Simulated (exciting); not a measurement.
# Core excitons at the Zr L₃ edge of SrZrO3, part 2 of 3

Wanted: the near-edge spectrum and the bound core excitons at the Zr L₃ edge of SrZrO3.

exciting sodium; X-ray absorption, core-level Bethe-Salpeter equation, exchange and statically screened direct term, Tamm-Dancoff, all-electron LAPW+lo LDA.

So far. Step 3 (A richer basis for the empty states): Against the first ground state the total energy moves by -6 meV an atom and the gap by 0.00 eV.

**4. Screening, kernels and BSE for Zr atom 1**

The absorber has 1 O at 2.03 Å, 4 O at 2.10 Å and 1 O at 2.25 Å (distorted octahedral, site symmetry 4mm).

The input, input.xml:

```
<input>
  <title>SrZrO3</title>
  <structure speciespath="." autormt="false" epslat="1.0e-5">
    <crystal>
      <basevect>7.8931233492 0.0000000000 0.0000000000</basevect>
      <basevect>0.0000000000 7.8931233492 0.0000000000</basevect>
      <basevect>0.0000000000 0.0000000000 8.0785565046</basevect>
    </crystal>
    <species speciesfile="Zr.xml" rmt="2.155">
      <atom coord="0.0000000000 0.0000000000 0.0045990000"/>
    </species>
    <species speciesfile="Sr.xml" rmt="2.371">
      <atom coord="0.5000000000 0.5000000000 0.5589840000"/>
    </species>
    <species speciesfile="O.xml" rmt="1.562">
      <atom coord="0.0000000000 0.5000000000 0.9507080000"/>
      <atom coord="0.5000000000 0.0000000000 0.9507080000"/>
      <atom coord="0.0000000000 0.0000000000 0.4790020000"/>
    </species>
  </structure>
  <groundstate do="skip" xctype="LDA_PW" ngridk="4 4 4" rgkmax="7" gmaxvr="14" nempty="8" swidth="0.001" maxscl="100" epsengy="1e-5"/>
  <xs xstype="BSE" ngridk="3 3 3" ngridq="3 3 3" vkloff="0.097 0.273 0.493" rgkmax="7" nempty="41" gqmax="3" lmaxapwwf="5" lmaxemat="3" broad="0.02903" tevout="true">
    <energywindow intv="79.244 80.861" points="439"/>
    <screening screentype="full" nempty="63"/>
    <BSE xas="true" xasspecies="1" xasatom="1" xasedge="L3" bsetype="singlet" nstlxas="1 37"/>
    <qpointset>
      <qpoint>0 0 0</qpoint>
    </qpointset>
    <plan>
      <doonly task="xsgeneigvec"/>
      <doonly task="writepmatxs"/>
      <doonly task="scrgeneigvec"/>
      <doonly task="scrwritepmat"/>
      <doonly task="screen"/>
      <doonly task="scrcoulint"/>
    </plan>
  </xs>
</input>
```

The input, input.xml for the exchange start (cutoff and plan only):

```
  gqmax="2"
  <plan>
    <doonly task="exccoulint"/>
  </plan>
```

The input, input.xml for the last start (plan only):

```
  <plan>
    <doonly task="bse"/>
  </plan>
```

Command:

```sh
OMP_NUM_THREADS=1 mpirun -n 4 exciting
OMP_NUM_THREADS=1 mpirun -n 4 exciting
OMP_NUM_THREADS=4 exciting
```

Numbers of over 12 decimals in the logs are rounded to 6 here.

The log of the run:

```text
| EXCITING SODIUM started for task xsgeneigvec ( 301)                          =
One-shot GS runs for BSE calculations
One-shot GS runs for k+qmt/2 grids
Info(xsgeneigvec): Generating eigenvectors for Q-point      1
Info(xsgeneigvec): Generation of eigenvectors finished
| EXCITING SODIUM started for task writepmatxs ( 320)                          =
Info(writepmatxs): Momentum matrix elements finished
| EXCITING SODIUM started for task scrgeneigvec ( 401)                         =
One-shot GS runs for BSE calculations
One-shot GS runs for k+qmt/2 grids
Info(xsgeneigvec): Generating eigenvectors for Q-point      1
Using screening GS parameters.
Info(xsgeneigvec): Generation of eigenvectors finished
| EXCITING SODIUM started for task scrwritepmat ( 420)                         =
Info(writepmatxs): Momentum matrix elements finished
Info(scrwritepmat): Momentum matrix elements for screening finished
| EXCITING SODIUM started for task screen ( 430)                               =
Info(screenlauncher): Calculating screening for unshifted q-grid.
Info(screenlauncher): Number of q points:       9
Info(screenlauncher): lowest (partially)  unoccupied state:     21
Info(screenlauncher): highest (partially) occupied state  :     20
Info(screenlauncher): number of occupied states considered:   20
Info(screenlauncher): number of unoccupied states considered:   64
Info(screenlauncher): Starting loop over q-points
Info(screenlauncher): Screening for unshifted q-grid finished
Info(screenlauncher): Screening finished
| EXCITING SODIUM started for task scrcoulint ( 440)                           =
Info(scrcoulintlauncher): Setting up screened Coulomb interaction matrix W.
Info(scrcoulintlauncher): Using momentum transfer vectors from list :   1 to  1
Info(scrcoulintlauncher): Calculating screened Coulomb interaction matrix W
Info(scrcoulintlauncher): Momentum transfer list index: iqmt=  1
Info(scrcoulintlauncher): Momentum transfer: vqmtl=   0.000   0.000   0.000
Info(scrcoulintlauncher): Calculating RR block of W
Info(scrcoulint): Inspecting occupations...
Info(setranges_modxs): Number of non-reduced k-points:       27
Info(setranges_modxs): Number of states considered:       62
Info(setranges_modxs): Number of (partially) occupied states:       28
Info(setranges_modxs): Highest (partially) occupied states:       20
Info(setranges_modxs): Number of (partially) unoccupied states:       42
Info(setranges_modxs): Lowest (partially) unoccupied states:       21
Info(scrcoulint): Selecting transitions...
Info(select_transitions): Inspecting transitions in the  band interval:
  lowest occupied state:   7
  highest occupied state:  10
  lowest unoccupied state:  21
  highest unoccupied state:  57
  Opening gap with a scissor of:      0.000/H      0.000/eV
Info(select_transitions): Number of participating transitions:    3996
Info(scrcoulint): Size of file SCCLI will be about     0.123377 GB
Info(scrcoulint): Using q-grid
Info(scrcoulint): Number of reduced q-points:      9
Info(scrcoulint): Number of non-reduced q-points:     27
Info(scrcoulint): Calculating W(G1,G2,qr) fourier coefficients
Info(scrcoulint): Calculating W matrix elements
Info(scrcoulintlauncher): Screened coulomb interaction finished for iqmt=   1
| EXCITING SODIUM started for task exccoulint ( 441)                           =
Info(exccoulintlauncher): Setting up exchange interaction matrix V.
Info(exccoulintlauncher): Using momentum transfer vectors from list :   1 to  1
Info(exccoulintlauncher):Calculating exchange interaction matrix V
Info(exccoulintlauncher): Momentum transfer list index: iqmt=  1
Info(exccoulintlauncher): Momentum transfer: vqmtl=   0.000   0.000   0.000
Info(exccoulintlauncher): Calculating RR block of V
Info(exccoulint): Inspecting occupations...
Info(setranges_modxs): Number of non-reduced k-points:       27
Info(setranges_modxs): Number of states considered:       62
Info(setranges_modxs): Number of (partially) occupied states:       28
Info(setranges_modxs): Highest (partially) occupied states:       20
Info(setranges_modxs): Number of (partially) unoccupied states:       42
Info(setranges_modxs): Lowest (partially) unoccupied states:       21
Info(exccoulint): Selecting transitions...
Info(select_transitions): Inspecting transitions in the  band interval:
  lowest occupied state:   7
  highest occupied state:  10
  lowest unoccupied state:  21
  highest unoccupied state:  57
  Opening gap with a scissor of:      0.000/H      0.000/eV
Info(select_transitions): Number of participating transitions:    3996
Info(exccoulint): Size of file EXCLI will be about     0.123377 GB
Info(exccoulint): Generating plane wave matrix elements for momentum transfer iqmt=   1
  Timing (in seconds)	   :     634.075
Info(exccoulint): Generating V matrix elements
Info(exccoulint): Zeroing Coulomb potential at G+qmt index:  1
Info(exccoulintlauncher): Exchange interaction finished for iqmt=   1
| EXCITING SODIUM started for task bse ( 445)                                  =
Info(bselauncher): Init time:    1.801082
Info(bselauncher): Setting up and diagonalizing BSE Hamiltonian.
Info(bselauncher): Using momentum transfer vectors from list :   1 to  1
Info(bselauncher): Distributing qmt-points over   1 processes.
Info(bselauncher): BSE type: singlet
Info(bselauncher): Momentum transfer list index: iqmt=  1
Info(bselauncher): Momentum transfer: vqmtl=   0.000   0.000   0.000
Info(bse): Inspecting occupations...
Info(setranges_modxs): Number of non-reduced k-points:       27
Info(setranges_modxs): Number of states considered:       62
Info(setranges_modxs): Number of (partially) occupied states:       28
Info(setranges_modxs): Highest (partially) occupied states:       20
Info(setranges_modxs): Number of (partially) unoccupied states:       42
Info(setranges_modxs): Lowest (partially) unoccupied states:       21
Info(select_transitions): Inspecting transitions in the  band interval:
  lowest occupied state:   7
  highest occupied state:  10
  lowest unoccupied state:  21
  highest unoccupied state:  57
  Opening gap with a scissor of:      0.000/H      0.000/eV
Info(select_transitions): Number of participating transitions:    3996
Info(bse): Selecting transitions...
Info(bse):bsegap (eV):  2168.593955
Info(bse): Assembling BSE matrix
  RR/RA blocks of global BSE-Hamiltonian:
  Size of the Hamiltonian:    3996
  Number of k-points:      27
  Distributing matrix to   1 processes
  Local matrix shape   3996 x  3996
Info(bse): max local RAM needed for BSE matrices ~     0.237942 GB
Info(setup_bse_block): Setting up RR part of hamiltonian
Info(setup_bse_block): Singlet spin state
Info(bse): Diagonalizing RR Hamiltonian (TDA)
Info(bse): Invoking Lapack routine ZHEEVR
      3996 eigen solutions found in the interval:
         i1=       1 i2=    3996
Info(bse): Writing excition energies and oscillator strengths to text file.
Info(makespectrum_dist): Making spectrum using formula for coupling with time reversed AR basis.
Info(makespectrum_dist): Using formalism for vanishing momentum transfer.
Info(writederived): Writing quantities derived from the macroscopic dielectric function.
Info(bselauncher): Spectrum finished for iqmt=  1
Info(bselauncher): All done for BSE type singlet
```

The job ended after 20 min (4 MPI ranks of Intel Xeon at 2.70GHz, shared host).

Wall time by task: xsgeneigvec 12 s, writepmatxs 10 s, scrgeneigvec 11 s, scrwritepmat 6.9 s, screen 2.9 min, scrcoulint 4 min, exccoulint 11 min, bse 92 s.

The Zr L₃ spectrum of Zr atom 1 (energy from the Kohn–Sham onset, core level to the lowest empty state found on the meshes used, 2168.34 eV; the ground-state mesh sets it, and the shifted mesh has its lowest transition 0.25 eV above it; Im ε scaled to the maximum of the singlet run; cut below the end of the band set):

```tsv
E (eV)	isotropic	ε ⊥ c	ε ∥ c
-8.5	0.02	0.02	0.02
-8.0	0.03	0.03	0.03
-7.5	0.03	0.03	0.03
-7.0	0.04	0.04	0.04
-6.5	0.05	0.05	0.05
-6.0	0.06	0.06	0.06
-5.5	0.08	0.08	0.08
-5.0	0.11	0.11	0.10
-4.5	0.15	0.16	0.15
-4.0	0.24	0.25	0.23
-3.5	0.42	0.43	0.39
-3.0	0.75	0.77	0.70
-2.5	1.00	0.99	1.02
-2.0	0.74	0.72	0.79
-1.5	0.47	0.46	0.50
-1.0	0.39	0.38	0.40
-0.5	0.45	0.45	0.46
0.0	0.63	0.63	0.63
0.5	0.68	0.68	0.68
1.0	0.56	0.56	0.56
1.5	0.40	0.40	0.40
2.0	0.27	0.27	0.26
2.5	0.19	0.20	0.18
3.0	0.14	0.15	0.14
3.5	0.12	0.12	0.11
4.0	0.11	0.12	0.10
4.5	0.10	0.11	0.09
5.0	0.09	0.09	0.08
5.5	0.07	0.08	0.07
6.0	0.07	0.06	0.07
6.5	0.06	0.06	0.07
7.0	0.06	0.05	0.06
7.5	0.05	0.05	0.05
8.0	0.05	0.05	0.05
8.5	0.06	0.06	0.05
9.0	0.06	0.06	0.06
9.5	0.06	0.06	0.07
10.0	0.06	0.06	0.07
10.5	0.06	0.06	0.07
11.0	0.06	0.06	0.07
11.5	0.06	0.06	0.08
12.0	0.07	0.06	0.08
12.5	0.07	0.07	0.08
13.0	0.08	0.07	0.08
13.5	0.08	0.08	0.09
14.0	0.09	0.09	0.09
14.5	0.09	0.09	0.08
15.0	0.08	0.08	0.08
15.5	0.08	0.08	0.08
16.0	0.08	0.08	0.08
16.5	0.07	0.07	0.07
17.0	0.07	0.07	0.07
17.5	0.07	0.07	0.07
18.0	0.07	0.07	0.07
18.5	0.06	0.06	0.06
19.0	0.06	0.06	0.06
19.5	0.05	0.05	0.05
20.0	0.04	0.04	0.04
20.5	0.04	0.04	0.04
21.0	0.04	0.04	0.04
21.5	0.04	0.04	0.04
22.0	0.04	0.04	0.04
22.5	0.04	0.04	0.05
```

Maxima (height): -2.5 eV (1.00) and 0.3 eV (0.69).

The Hamiltonian has 3996 rows. The lowest groups of eigenvalues and the brightest ones, on the scale above (the program counts from the shifted mesh's onset, 0.25 eV higher). Core spinors bring spin-forbidden partners, so dark means forbidden by spin or by symmetry, and the shifted mesh splits states that symmetry would keep together:

```tsv
energy (eV)	states within 10 meV	relative strength
-2.657	2	0.85
-2.642	2	0.31
-2.479	2	1.00
-2.464	2	0.40
-2.452	2	0.46
-2.437	2	0.34
0.110	4	0.65
0.262	4	0.69
```

**5. Independent particles**

Changes to input.xml since step 4:

```diff
@@ -24,3 +24,3 @@
     <screening screentype="full" nempty="63"/>
-    <BSE xas="true" xasspecies="1" xasatom="1" xasedge="L3" bsetype="singlet" nstlxas="1 37"/>
+    <BSE xas="true" xasspecies="1" xasatom="1" xasedge="L3" bsetype="IP" nstlxas="1 37"/>
     <qpointset>
@@ -29,8 +29,3 @@
     <plan>
-      <doonly task="xsgeneigvec"/>
-      <doonly task="writepmatxs"/>
-      <doonly task="scrgeneigvec"/>
-      <doonly task="scrwritepmat"/>
-      <doonly task="screen"/>
-      <doonly task="scrcoulint"/>
+      <doonly task="bse"/>
     </plan>
```

Command:

```sh
OMP_NUM_THREADS=4 exciting
```

The log of the run:

```text
| EXCITING SODIUM started for task bse ( 445)                                  =
Info(bselauncher): Init time:    1.392528
Info(bselauncher): Setting up and diagonalizing BSE Hamiltonian.
Info(bselauncher): Using momentum transfer vectors from list :   1 to  1
Info(bselauncher): Distributing qmt-points over   1 processes.
Info(bselauncher): BSE type: IP
Info(bselauncher): Momentum transfer list index: iqmt=  1
Info(bselauncher): Momentum transfer: vqmtl=   0.000   0.000   0.000
Info(bse): Inspecting occupations...
Info(setranges_modxs): Number of non-reduced k-points:       27
[...]
highest unoccupied state:  57
  Opening gap with a scissor of:      0.000/H      0.000/eV
Info(select_transitions): Number of participating transitions:    3996
Info(bse): Selecting transitions...
Info(bse):bsegap (eV):  2168.593955
Info(bse): IP requested, nothing much to do
Info(bse): Writing excition energies and oscillator strengths to text file.
Info(makespectrum_dist): Making spectrum using formula for coupling with time reversed AR basis.
Info(makespectrum_dist): Using formalism for vanishing momentum transfer.
Info(writederived): Writing quantities derived from the macroscopic dielectric function.
Info(bselauncher): Spectrum finished for iqmt=  1
Info(bselauncher): All done for BSE type IP
```

Elapsed: 3 s, on 4 threads.

Maxima (height): 2.2 eV (0.54), 5.1 eV (0.49) and 16.7 eV (0.12). The spectrum differs from the singlet run by 98 % r.m.s. Moving the earlier curve by +4.8 eV leaves 33 %. The highest maximum lies at 2.2 eV (0.54), against -2.5 eV (1.00).

**6. Exchange alone**

Changes to input.xml since step 5:

```diff
@@ -24,3 +24,3 @@
     <screening screentype="full" nempty="63"/>
-    <BSE xas="true" xasspecies="1" xasatom="1" xasedge="L3" bsetype="IP" nstlxas="1 37"/>
+    <BSE xas="true" xasspecies="1" xasatom="1" xasedge="L3" bsetype="RPA" nstlxas="1 37"/>
     <qpointset>
```

Command:

```sh
OMP_NUM_THREADS=4 exciting
```

The log of the run:

```text
| EXCITING SODIUM started for task bse ( 445)                                  =
Info(bselauncher): Init time:    1.396230
Info(bselauncher): Setting up and diagonalizing BSE Hamiltonian.
Info(bselauncher): Using momentum transfer vectors from list :   1 to  1
Info(bselauncher): Distributing qmt-points over   1 processes.
Info(bselauncher): BSE type: RPA
Info(bselauncher): Momentum transfer list index: iqmt=  1
Info(bselauncher): Momentum transfer: vqmtl=   0.000   0.000   0.000
Info(bse): Inspecting occupations...
Info(setranges_modxs): Number of non-reduced k-points:       27
[...]
Info(setup_bse_block): Setting up RR part of hamiltonian
Info(setup_bse_block): Using RPA approximation
Info(bse): Diagonalizing RR Hamiltonian (TDA)
Info(bse): Invoking Lapack routine ZHEEVR
      3996 eigen solutions found in the interval:
         i1=       1 i2=    3996
Info(bse): Writing excition energies and oscillator strengths to text file.
Info(makespectrum_dist): Making spectrum using formula for coupling with time reversed AR basis.
Info(makespectrum_dist): Using formalism for vanishing momentum transfer.
Info(writederived): Writing quantities derived from the macroscopic dielectric function.
Info(bselauncher): Spectrum finished for iqmt=  1
Info(bselauncher): All done for BSE type RPA
```

It took 80 s on 4 threads.

Maxima (height): 2.2 eV (0.54), 5.1 eV (0.49) and 16.7 eV (0.12). The spectrum is that of the independent-particle run within 1 %.

**7. Direct term alone**

Changes to input.xml since step 6:

```diff
@@ -24,3 +24,3 @@
     <screening screentype="full" nempty="63"/>
-    <BSE xas="true" xasspecies="1" xasatom="1" xasedge="L3" bsetype="RPA" nstlxas="1 37"/>
+    <BSE xas="true" xasspecies="1" xasatom="1" xasedge="L3" bsetype="triplet" nstlxas="1 37"/>
     <qpointset>
```

Command:

```sh
OMP_NUM_THREADS=4 exciting
```

The log of the run:

```text
| EXCITING SODIUM started for task bse ( 445)                                  =
Info(bselauncher): Init time:    1.258200
Info(bselauncher): Setting up and diagonalizing BSE Hamiltonian.
Info(bselauncher): Using momentum transfer vectors from list :   1 to  1
Info(bselauncher): Distributing qmt-points over   1 processes.
Info(bselauncher): BSE type: triplet
Info(bselauncher): Momentum transfer list index: iqmt=  1
Info(bselauncher): Momentum transfer: vqmtl=   0.000   0.000   0.000
Info(bse): Inspecting occupations...
[...]
Info(setup_bse_block): Setting up RR part of hamiltonian
Info(setup_bse_block): Triplet spin state
Info(bse): Diagonalizing RR Hamiltonian (TDA)
Info(bse): Invoking Lapack routine ZHEEVR
      3996 eigen solutions found in the interval:
         i1=       1 i2=    3996
Info(bse): Writing excition energies and oscillator strengths to text file.
Info(makespectrum_dist): Making spectrum using formula for coupling with time reversed AR basis.
Info(makespectrum_dist): Using formalism for vanishing momentum transfer.
Info(writederived): Writing quantities derived from the macroscopic dielectric function.
Info(bselauncher): Spectrum finished for iqmt=  1
Info(bselauncher): All done for BSE type triplet
```

Wall time 90 s (4 threads).

Maxima (height): -2.5 eV (1.00) and 0.3 eV (0.69). The spectrum is that of the singlet run within 1 %.

**8. Broadening**

Changed against the first singlet run: half width (eV) from 0.79 to 0.2.

Changes to input.xml since step 7:

```diff
@@ -21,6 +21,6 @@
   <groundstate do="skip" xctype="LDA_PW" ngridk="4 4 4" rgkmax="7" gmaxvr="14" nempty="8" swidth="0.001" maxscl="100" epsengy="1e-5"/>
-  <xs xstype="BSE" ngridk="3 3 3" ngridq="3 3 3" vkloff="0.097 0.273 0.493" rgkmax="7" nempty="41" gqmax="3" lmaxapwwf="5" lmaxemat="3" broad="0.02903" tevout="true">
-    <energywindow intv="79.244 80.861" points="439"/>
+  <xs xstype="BSE" ngridk="3 3 3" ngridq="3 3 3" vkloff="0.097 0.273 0.493" rgkmax="7" nempty="41" gqmax="3" lmaxapwwf="5" lmaxemat="3" broad="0.00735" tevout="true">
+    <energywindow intv="79.244 80.861" points="659"/>
     <screening screentype="full" nempty="63"/>
-    <BSE xas="true" xasspecies="1" xasatom="1" xasedge="L3" bsetype="triplet" nstlxas="1 37"/>
+    <BSE xas="true" xasspecies="1" xasatom="1" xasedge="L3" bsetype="singlet" nstlxas="1 37"/>
     <qpointset>
```

Command:

```sh
OMP_NUM_THREADS=4 exciting
```

The log of the run:

```text
| EXCITING SODIUM started for task bse ( 445)                                  =
Info(bselauncher): Init time:    1.892596
Info(bselauncher): Setting up and diagonalizing BSE Hamiltonian.
Info(bselauncher): Using momentum transfer vectors from list :   1 to  1
Info(bselauncher): Distributing qmt-points over   1 processes.
Info(bselauncher): BSE type: singlet
Info(bselauncher): Momentum transfer list index: iqmt=  1
Info(bselauncher): Momentum transfer: vqmtl=   0.000   0.000   0.000
Info(bse): Inspecting occupations...
[...]
Info(setup_bse_block): Setting up RR part of hamiltonian
Info(setup_bse_block): Singlet spin state
Info(bse): Diagonalizing RR Hamiltonian (TDA)
Info(bse): Invoking Lapack routine ZHEEVR
      3996 eigen solutions found in the interval:
         i1=       1 i2=    3996
Info(bse): Writing excition energies and oscillator strengths to text file.
Info(makespectrum_dist): Making spectrum using formula for coupling with time reversed AR basis.
Info(makespectrum_dist): Using formalism for vanishing momentum transfer.
Info(writederived): Writing quantities derived from the macroscopic dielectric function.
Info(bselauncher): Spectrum finished for iqmt=  1
Info(bselauncher): All done for BSE type singlet
```

Elapsed: 88 s, on 4 threads.

Against the singlet run the r.m.s. difference is 92 %. The highest maximum lies at -2.5 eV (3.22), against -2.5 eV (1.00). Only the width of each line changes; the area stays. A table step wider than the lines misses their tops.

```tsv
E (eV)	first run	this run
-8.0	0.03	0.01
-7.0	0.04	0.01
-6.0	0.06	0.02
-5.0	0.11	0.03
-4.0	0.24	0.08
-3.0	0.75	0.64
-2.0	0.74	0.53
-1.0	0.39	0.13
0.0	0.63	1.00
1.0	0.56	0.74
2.0	0.27	0.18
3.0	0.14	0.07
4.0	0.11	0.09
5.0	0.09	0.06
6.0	0.07	0.04
7.0	0.06	0.04
8.0	0.05	0.04
9.0	0.06	0.05
10.0	0.06	0.06
11.0	0.06	0.06
12.0	0.07	0.06
13.0	0.08	0.07
14.0	0.09	0.12
15.0	0.08	0.06
16.0	0.08	0.08
17.0	0.07	0.07
18.0	0.07	0.08
19.0	0.06	0.06
20.0	0.04	0.03
21.0	0.04	0.04
22.0	0.04	0.04
```

(Continued in part 3 of 3.)

[Banner, clock and machine lines of the logs are left out without a mark of their own.]

[Logs are printed without paths, hosts, clocks, repeated set-up lines and the standing remarks that a program may print on its own settings, such as how far it seeks lower states.]

[Hosts, paths, dates, database ids (printed as entryN), source tags and the programs' standing remarks are cut or masked in the printed files.]
